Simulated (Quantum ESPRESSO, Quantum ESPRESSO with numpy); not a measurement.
# RbH: polar coupling, polarons and model mobilities, part 2 of 2

Aim: how strongly do carriers in RbH couple to the lattice, and what mobility can be expected? The cell was relaxed beforehand at this level; its volume lies 12.0 % under that of the starting entry.

Quantum ESPRESSO 7.5; DFT LDA, scalar-relativistic, plane waves, PseudoDojo norm-conserving pseudopotentials.

So far, mean eps_0 (ions relaxed, fixed cell): step 6 (dynmat.x) 7.83.

The database entry behind the starting cell differs from later determinations by our own check (0.1 to 0.3 % short, probably kX units), so it need not match the best structure at ambient conditions.

### Step 8. Polaron and mobility models

The masses and dielectric data now enter closed formulas: Feynman's polaron for polar coupling, and, with the potentials and the stiffness, relaxation times for acoustic, polar and impurity scattering.

This step: DFT LDA, scalar-relativistic, plane waves, PseudoDojo norm-conserving pseudopotentials (Quantum ESPRESSO with numpy post-processing).

Numbers from this step:

```
electron hydrogenic level          : 95.2 meV, effective-mass donor or acceptor, conductivity mass and static constant
electron bohr radius               : 9.66 Å
Fröhlich estimate of the gap shift : -343 meV, zero-point, weak-coupling estimate
```

Parabolic valleys; elastic rates added, polar scattering with in-scattering (Rode's ladder). Electrons at 300 K, model:

```
n = N_ionised (cm^-3)  mobility (cm²/Vs)  |S| (uV/K)  conductivity (S/cm)  power factor (uW/cm K²)
              1.00e15                347        1070               0.0556                   0.0636
              1.00e16                334         874                0.535                    0.408
              1.00e17                279         683                 4.47                     2.09
              1.00e18                169         496                 27.1                     6.65
              1.00e19               98.9         294                  158                     13.7
              1.00e20               70.6         105                 1130                     12.4
```

Isotropic Froehlich model, one effective LO mode; binding, v, w, mass and radius near 0 K, while the mobility takes v and w at 300 K. Polarons, by row:

```
 carrier  Froehlich alpha  alpha hw (meV)  Feynman binding energy (meV)     v     w  model mass v²/w² (band masses)  radius (Å)  Hellwarth mobility at 300 K (cm²/Vs)
electron             1.53             144                           148  3.13  2.74                             1.3        19.1                                  87.4
    hole             2.11             199                           206  3.22  2.65                            1.47        11.7                                    34
```

300 K, model. The mobility, electron, mobility by carriers:

```
carriers (cm^-3)  mobility, electron, mobility (cm²/Vs)
          1.0e15                                    347
          1.0e16                                    334
          1.0e17                                    279
          1.0e18                                    169
          1.0e19                                   98.9
          1.0e20                                   70.6
```

Models at n = N_ionised = 1e16 cm^-3; no intervalley or optical deformation scattering. The electron mobility by temperature; values in cm²/Vs:

```
temperature (K)  Hellwarth polaron  acoustic  polar optical  impurity  total
            100              49700     24400          6.0e5      6050   3920
            150               1880     13300          16100      9620   3220
            200                390      8610           2600     13500   1500
            300               87.4      4690            384     22100    334
            400                 43      3050            136     31600    127
            500               28.6      2180             71     41800   67.9
            700               18.1      1320           33.2     64100   32.2
```

Models at n = N_ionised = 1e16 cm^-3; no intervalley or optical deformation scattering. The hole mobility, Hellwarth polaron by temperature:

```
temperature (K)  hole mobility, Hellwarth polaron (cm²/Vs)
            100                                      19500
            150                                        732
            200                                        152
            300                                         34
            400                                       16.7
            500                                       11.1
            700                                       7.09
```

Formulas: α = (e²/4πε₀ħ)(1/ε∞ − 1/ε₀)√(m/2ħω) with the density-of-states mass of one valley; Feynman's variational v and w at temperature (Ōsaka), with Hellwarth's mobility on the conductivity mass; acoustic rate ∝ D² kT g(E)/C; Brooks–Herring impurities; elastic rates added at each energy, and the polar term solved with its in-scattering on Rode's ladder of energies E ± ħω; hydrogenic level 13.6 eV · m/ε₀² on the conductivity mass. The relaxation-time rows were computed again from the same inputs, since a first pass had left out the in-scattering and read low.

The models took:

| Quantity | Value |
| --- | --- |
| masses from | DFT LDA, scalar-relativistic, plane waves, PseudoDojo norm-conserving pseudopotentials  |
| coupling from | DFT LDA, scalar-relativistic, plane waves, PseudoDojo norm-conserving pseudopotentials  |
| ε∞ | 3.157  |
| ε static | 7.832  |
| LO energy | 94.28 meV, effective (Hellwarth-Biaggio B) |
| longitudinal modulus | 29.1 GPa |
| potential reference | deepest semicore band  |
| electron DOS mass | 0.454 m_e, one valley and band |
| electron conductivity mass | 0.429 m_e |
| electron valleys or bands | 4  |
| electron deformation potential | 1.7 eV (0.5 at least) |
| hole DOS mass | 0.863 m_e, one valley and band |
| hole conductivity mass | 0.695 m_e |
| hole valleys or bands | 4  |

### Step 9. Summary of results

```
electron polaron                           : α = 1.53, binding 148 meV, Hellwarth mobility (polar modes) 87.4 cm²/Vs at 300 K
hole polaron                               : α = 2.11, binding 206 meV, Hellwarth mobility (polar modes) 34 cm²/Vs at 300 K
electron mobility, model, 300 K, 1e17 cm⁻³ : 279 cm²/Vs
electron hydrogenic level                  : 95.2 meV, effective-mass donor or acceptor, conductivity mass and static constant
electron bohr radius                       : 9.66 Å
Fröhlich estimate of the gap shift         : -343 meV, zero-point, weak-coupling estimate
```

What this shows: The relaxation-time mobilities include in-scattering, computed again from the inputs after a first pass without it. Both carriers couple with intermediate strength, and form large polarons of raised mass. No relaxation-time mobility is given for the hole: the acoustic potential that the model takes is near zero in the volume part and holds no shear part. The continuum model cannot tell whether a carrier traps itself on a few atoms, as holes do in many halides and oxides. Two models stand side by side: the polaron model dresses the carrier and counts polar modes alone, while the relaxation-time model keeps the bare mass and adds acoustic and impurity scattering, so their mobilities need not agree. Hellwarth's formula also reads low where kT is well under the phonon energy, by about 3kT/2ħω. For electrons at 300 K and 1e16 cm⁻³ the polar optical scattering limits the model's mobility. These are closed-form models on parabolic, isotropic bands, good for trends. They leave out intervalley, optical deformation and piezoelectric scattering, so where polar coupling is weak the mobilities can be several times too high, for holes up to ten times. Semilocal functionals usually give gaps that are too small, and light masses that are too light along with them. Spin–orbit coupling is left out, which can shift and split bands of the heavier elements.

Measured cost of this study's runs, whether or not they are used above (LDA, RbH, 2 atoms, cutoff 74 Ry), on shared hosts:

| program | run | k-mesh | hardware | runs | wall time |
| --- | --- | --- | --- | --- | --- |
| Quantum ESPRESSO's pw.x | SCF | 6×6×6 | 4 MPI ranks of Arm Neoverse V1 | 1 | 3.1 s |
| Quantum ESPRESSO's pw.x | bands at fixed density | – | 4 MPI ranks of Arm Neoverse V1 | 1 | 18 s |
| Quantum ESPRESSO's ph.x | phonons by linear response | 6×6×6 | 4 MPI ranks of Arm Neoverse V1 | 1 | 34 s |
| Quantum ESPRESSO's dynmat.x | zone-centre modes, IR and Raman | 6×6×6 | 1 thread of Arm Neoverse V1 | 2 | 0.46 to 0.47 s each |

Each time is that of one step. Some steps read the files of earlier runs, which need not all be listed here.

[Launcher and loader lines and one remark on files are left out of these logs.]

[Logs are printed without paths, hosts, clocks, repeated set-up lines and the standing remarks that a program may print on its own settings, such as how far it seeks lower states.]

[Hosts, paths, dates, database ids (printed as entryN), source tags and the programs' standing remarks are cut or masked in the printed files.]
